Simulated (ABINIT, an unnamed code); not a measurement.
# Quasiparticle gap of Rb3Sb (Fm-3m) in ABINIT, part 3 of 3

Wanted: ground state, empty states, screening and self-energy for Rb3Sb (Fm-3m).

ABINIT 10.8.3; LDA and many-body steps on it, plane waves. Known limits of the many-body steps: not at the basis limit; exchange with frozen shells missing; screening runs away on this mesh; no spin-orbit coupling; coarse k mesh.

So far. Step 3 (Bands along the symmetry lines): The gap is 0.274 eV, as in the run before at this level. Step 4 (Empty states on the mesh, 2×2×2 mesh, 333 bands): On this mesh the gap is 0.274 eV.

**5. Screening, 2×2×2 mesh, 303 bands, screening to 176.9 eV**

The RPA dielectric matrix is built and inverted for each q.

This step: RPA screening on LDA, plane waves, norm-conserving pseudopotentials.

Contents of run.abi:

```
acell 3*1.0 Angstrom
rprim 
  0.000000000000 4.431586290100 4.431586290100
  4.431586290100 0.000000000000 4.431586290100
  4.431586290100 4.431586290100 0.000000000000
ntypat 2
znucl 37 51
natom 4
typat 1 1 1 2
xred 
  0.000000000000 0.000000000000 0.000000000000
  0.750000000000 0.750000000000 0.750000000000
  0.250000000000 0.250000000000 0.250000000000
  0.500000000000 0.500000000000 0.500000000000
pp_dirpath "pseudos"
pseudos "Rb.upf, Sb.upf"
ecut 36
ngkpt 2 2 2
nshiftk 1
shiftk 0 0 0
kptopt 1
chksymbreak 0
istwfk *1
occopt 1
irdwfk 1
optdriver 3
nband 303
ecuteps 6.5
inclvkb 2
awtr 1
symchi 1
indata_prefix "in"
outdata_prefix "out"
tmpdata_prefix "tmp"
```

Command:

```
> OMP_NUM_THREADS=1 mpirun -n 4 abinit run.abi > log
```

Numbers of over 12 decimals in the logs are rounded to 6 here.

The log of the run:

```text
.Version 10.8.3 of ABINIT. v10.8.2 released Aug 2026.

 Symmetries : space group Fm -3 m (#225); Bravais cF (face-center cubic)
[... echo of the input left out ...]
== DATASET  1 ==================================================================
-   mpi_nproc: 4, omp_nthreads: 1 (-1 if OMP is not activated)

--- !DatasetInfo
iteration_state: {dtset: 1, }
dimensions: {natom: 4, nkpt: 3, mband: 303, nsppol: 1, nspinor: 1, nspden: 1, mpw: 12150, }
cutoff_energies: {ecut:  36.0, pawecutdg:  -1.0, }
electrons: {nelect:   4.20000000E+01, charge:   0.00000000E+00, occopt:   1.00000000E+00, tsmear:   1.00000000E-02, }

 SCREENING: Calculation of the susceptibility and dielectric matrices

 Based on a program developped by R.W. Godby, V. Olevano, G. Onida, and L. Reining.
 Incorporated in ABINIT by V. Olevano, G.-M. Rignanese, and M. Torrent.
.Using double precision arithmetic ; gwpc =  8

[... cell and pseudopotentials left out ...]
--------------------------------------------------------------------------------

 ==== K-mesh for the wavefunctions ====
 Number of points in the irreducible wedge :     3
[... list of points left out ...]
 Together with 48 symmetry operations and time-reversal symmetry
 yields     8 points in the full Brillouin Zone.

 ==== Q-mesh for the screening function ====
 Number of points in the irreducible wedge :     3
[... list of points left out ...]
 Together with 48 symmetry operations and time-reversal symmetry
 yields     8 points in the full Brillouin Zone.

 setmesh: FFT mesh size selected  =    45x   45x   45
          total number of points  =        91125

 vcoul_init : cutoff-mode = AUXILIARY_FUNCTION
 q-points for optical limit:   1
     1)      0.000010    0.000020    0.000030

- screening: taking advantage of time-reversal symmetry
- Maximum band index for partially occupied states nbvw = 21
- Remaining bands to be divided among processors   nbcw = 282
- Number of bands treated by each node ~70

 Number of electrons calculated from density =   42.0000; Expected =   42.0000
 average of density, n =  0.035756
 r_s =    1.8830
 omega_plasma =   18.2401 [eV]

 calculating chi0 at frequencies [eV] :
  1    0.000000E+00    0.000000E+00
  2    0.000000E+00    1.824014E+01

--------------------------------------------------------------------------------
  q-point number  1        q = ( 0.000000, 0.000000, 0.000000) [r.l.u.]
--------------------------------------------------------------------------------
[... chi0 elements left out ...]
 For q-point:  0.000010 0.000020 0.000030
  dielectric constant = 136.1796
  dielectric constant without local fields = 160.6681

  Average fulfillment of the sum rule on Im[epsilon] for q-point    1 :     88.51  [%]
[... wings left out ...]
  q-point number  2        q = ( 0.500000, 0.000000, 0.000000) [r.l.u.]
--------------------------------------------------------------------------------
[... chi0 elements left out ...]
  Average fulfillment of the sum rule on Im[epsilon] for q-point    2 :     93.27  [%]

 [... 1 further q-points ...]
```

This step gave:

```yaml
eps_infinity_with_local_fields_on_this_mesh_along_the_program_s_q_direction: 136.2
the_same_without_local_fields: 160.7
plasma_frequency: 18.24 eV
plane_waves_in_the_screening_matrix: 941
```

Local fields lower ε∞ by 15 %. The value itself is an artefact of the mesh, where one narrow direct gap carries too much weight.

**6. Self-energy, 2×2×2 mesh, 303 bands, screening to 176.9 eV**

The self-energy is evaluated for the states that the input lists, and the levels follow from it, in one-shot runs by the linearised quasiparticle equation.

This step: G0W0 on LDA, plane waves, norm-conserving pseudopotentials.

run.abi, as its differences from that of step 5:

```diff
@@ -25,8 +25,17 @@
 irdwfk 1
-optdriver 3
+optdriver 4
 nband 303
+gwcalctyp 0
+ecutsigx 36
+symsigma 1
+nkptgw 2
+kptgw 
+  0.5000000000 0.5000000000 0.0000000000
+  0.0000000000 0.0000000000 0.0000000000
+bdgw 
+  20 23
+  19 24
 ecuteps 6.5
-inclvkb 2
-awtr 1
-symchi 1
+irdscr 1
+ppmodel 1
 indata_prefix "in"
```

The log of the run:

```text
.Version 10.8.3 of ABINIT. v10.8.2 released Aug 2026.

 Symmetries : space group Fm -3 m (#225); Bravais cF (face-center cubic)
[... echo of the input left out ...]
== DATASET  1 ==================================================================
-   mpi_nproc: 4, omp_nthreads: 1 (-1 if OMP is not activated)

--- !DatasetInfo
iteration_state: {dtset: 1, }
dimensions: {natom: 4, nkpt: 3, mband: 303, nsppol: 1, nspinor: 1, nspden: 1, mpw: 12150, }
cutoff_energies: {ecut:  36.0, pawecutdg:  -1.0, }
electrons: {nelect:   4.20000000E+01, charge:   0.00000000E+00, occopt:   1.00000000E+00, tsmear:   1.00000000E-02, }

 SIGMA: Calculation of the GW corrections

 Based on a program developped by R.W. Godby, V. Olevano, G. Onida, and L. Reining.
 Incorporated in ABINIT by V. Olevano, G.-M. Rignanese, and M. Torrent.
.Using double precision arithmetic ; gwpc =  8

[... cell and pseudopotentials left out ...]
--------------------------------------------------------------------------------

 ==== K-mesh for the wavefunctions ====
 Number of points in the irreducible wedge :     3
[... list of points left out ...]
 Together with 48 symmetry operations and time-reversal symmetry
 yields     8 points in the full Brillouin Zone.

 ==== Q-mesh for screening function ====
 Number of points in the irreducible wedge :     3
[... list of points left out ...]
 Together with 48 symmetry operations and time-reversal symmetry
 yields     8 points in the full Brillouin Zone.

 vcoul_init : cutoff-mode = AUXILIARY_FUNCTION
 q-points for optical limit:   1
     1)      0.000010    0.000020    0.000030
 setmesh: FFT mesh size selected  =    64x   64x   64
          total number of points  =       262144

 Number of electrons calculated from density =   42.0000; Expected =   42.0000
 average of density, n =  0.035756
 r_s =    1.8830
 omega_plasma =   18.2401 [eV]

 === KS Band Gaps ===
  >>>> For spin  1
   Minimum direct gap =   0.4399 [eV], located at k-point      :   0.0000  0.0000  0.0000
   Fundamental gap    =   0.2740 [eV], Top of valence bands at :   0.5000  0.5000  0.0000
                                       Bottom of conduction at :   0.0000  0.0000  0.0000
 SIGMA fundamental parameters:
 PLASMON POLE MODEL  1
 number of plane-waves for SigmaX                12039
 number of plane-waves for SigmaC and W            941
 number of plane-waves for wavefunctions         12039
 number of bands                                   303
 number of independent spin polarizations            1
 number of spinorial components                      1
 number of k-points in IBZ                           3
 number of q-points in IBZ                           3
 number of symmetry operations                      48
 number of k-points in BZ                            8
 number of q-points in BZ                            8
 number of frequencies for dSigma/dE                 9
 frequency step for dSigma/dE [eV]                0.25
 number of omega for Sigma on real axis              0
 max omega for Sigma on real axis  [eV]           0.00
 zcut for avoiding poles [eV]                     0.10

 EPSILON^-1 parameters (SCR file):
 dimension of the eps^-1 matrix on file            941
 dimension of the eps^-1 matrix used               941
 number of plane-waves for wavefunctions         12039
 number of bands                                   303
 number of q-points in IBZ                           3
 number of frequencies                               2
 number of real frequencies                          1
 number of imag frequencies                          1

 matrix elements of self-energy operator (all in [eV])

 Perturbative Calculation

--- !SelfEnergy_ee
iteration_state: {dtset: 1, }
kpoint     : [   0.500,    0.500,    0.000, ]
spin       : 1
KS_gap     :    1.339
QP_gap     :    2.242
Delta_QP_KS:    0.904
data: !SigmaeeData |
     Band     E0 <VxcDFT>   SigX SigC(E0)      Z dSigC/dE  Sig(E)    E-E0       E
       20   1.901  -9.889 -11.742   1.249   0.764  -0.310 -10.350  -0.461   1.440
       21   1.901  -9.889 -11.742   1.249   0.764  -0.310 -10.350  -0.461   1.440
       22   3.240  -7.488  -3.401  -3.526   0.790  -0.266  -7.045   0.442   3.682
       23   3.499  -7.407  -3.172  -3.613   0.798  -0.254  -6.911   0.496   3.995

--- !SelfEnergy_ee
iteration_state: {dtset: 1, }
kpoint     : [   0.000,    0.000,    0.000, ]
spin       : 1
KS_gap     :    0.440
QP_gap     :    1.291
Delta_QP_KS:    0.851
data: !SigmaeeData |
     Band     E0 <VxcDFT>   SigX SigC(E0)      Z dSigC/dE  Sig(E)    E-E0       E
       19   1.736  -9.612 -11.380   1.214   0.765  -0.308 -10.035  -0.423   1.312
       20   1.736  -9.612 -11.380   1.214   0.765  -0.308 -10.035  -0.423   1.312
       21   1.736  -9.612 -11.380   1.214   0.765  -0.308 -10.035  -0.423   1.312
       22   2.175  -7.917  -3.987  -3.389   0.790  -0.266  -7.489   0.428   2.603
       23   4.071  -7.505  -3.289  -3.556   0.793  -0.261  -6.982   0.524   4.595
       24   4.071  -7.505  -3.289  -3.556   0.793  -0.261  -6.982   0.524   4.595

== END DATASET(S) ==============================================================
================================================================================

 -outvars: echo values of variables after computation  --------
           etotal      0.0000000000E+00
            nband         303
             nkpt           3
          spgroup         225
 [... the other variables as echoed above ...]

 Calculation completed.
```

Numbers from this step:

- G0W0 gap on the points computed: 1.163 eV
- starting gap on the mesh: 0.2740 eV
- k of the valence top: 0.5, 0.5, 0
- k of the conduction bottom: 0, 0, 0
- Z at the valence top: 0.764
- Z at the conduction bottom: 0.79
- least direct G0W0 gap on the computed points: 1.291 eV

The gap on the mesh goes from 0.27 eV to 1.16 eV, a correction of +0.89 eV.

Limits: finite bands, cutoff and mesh; model gap, bands may invert with spin-orbit coupling; exchange with frozen shells missing; no spin-orbit coupling; coarse k mesh. v1 is the top filled band, c1 the lowest empty one. Levels before and after the correction, in eV, zero at the valence-band top of each column:

```csv
,conduction bottom,valence top
Kohn-Sham,0.27,0.00
G0W0,1.16,0.00
```

```csv
,level,energy (eV)
Kohn-Sham,(0.5 0.5 0) v2-v1,0.000
Kohn-Sham,(0.5 0.5 0) c1,1.339
Kohn-Sham,(0.5 0.5 0) c2,1.598
Kohn-Sham,Γ v3-v1,-0.166
Kohn-Sham,Γ c1,0.274
Kohn-Sham,Γ c2-c3,2.170
G0W0,(0.5 0.5 0) v2-v1,0.000
G0W0,(0.5 0.5 0) c1,2.242
G0W0,(0.5 0.5 0) c2,2.555
G0W0,Γ v3-v1,-0.128
G0W0,Γ c1,1.163
G0W0,Γ c2-c3,3.155
```

**8. Results**

```json
{"LDA gap": "0.27 eV, indirect", "G0W0 gap on the mesh": "1.16 eV", "GW settings": "2×2×2 mesh, 303 bands, screening to 176.9 eV, Godby-Needs plasmon pole", "known limits": "not at the basis limit; exchange with frozen shells missing; screening runs away on this mesh; no spin-orbit coupling; coarse k mesh"}
```

In words: G0W0 moves the gap on the mesh from 0.27 eV to 1.16 eV (+0.89 eV), with Z of 0.76 and 0.79 at the edges. Local fields lower the RPA ε∞ on this mesh from 160.67 to 136.18; a Γ-centred mesh this coarse tends to raise both, most where the direct gap is narrow, while a short band sum lowers them. Only 2 of the mesh's irreducible points were corrected, so a valley elsewhere could overtake. The dearest step here is «empty states on the mesh». Bands and cutoff are finite, so the gap is not at the basis limit. The miss can reach some tenths of an eV and take either sign; the mesh is an error of its own. In the G0W0 run levels were corrected at 2 k points alone, so a gap called «on the mesh» is the least over those, and an edge elsewhere would be missed. The 2×2×2 mesh is coarse for this cell, which bears on the long-range parts of exchange and screening. The norm-conserving file of at least one element keeps a d shell over frozen s and p shells of the same row. Exchange with those shells is missing from the self-energy, an error of 0.3 to 0.9 eV in cases checked, whose sign depends on which edge lies on those atoms. On this mesh the RPA ε∞ passes 90, more than nearly any semiconductor shows; a coarse mesh does this where one point with a narrow direct gap carries much weight. The screening is then too strong, and the G0W0 gap should not be taken as the material's. The many-body steps are scalar-relativistic: spin-orbit coupling is not in them.

[Paths, hosts, dates, memory and timing lines, banners, echoed tables and standing remarks are left out of the program output.]

[Logs are printed without paths, hosts, clocks, repeated set-up lines and the standing remarks that a program may print on its own settings, such as how far it seeks lower states.]

[Runs of the session that timed out or met a known fault of the program may be left out.]

[Hosts, paths, dates, database ids (printed as entryN), source tags and the programs' standing remarks are cut or masked in the printed files.]

[G0W0 gaps are taken among the corrected bands and points alone; a level outside them can change the order at an edge.]

[Where the unnamed code stands beside ABINIT at settings called matched, ABINIT's density can come from a denser mesh and the files from another edition; pairs whose starting gaps differed by over 0.03 eV were left out, so agreement reads better than it is.]
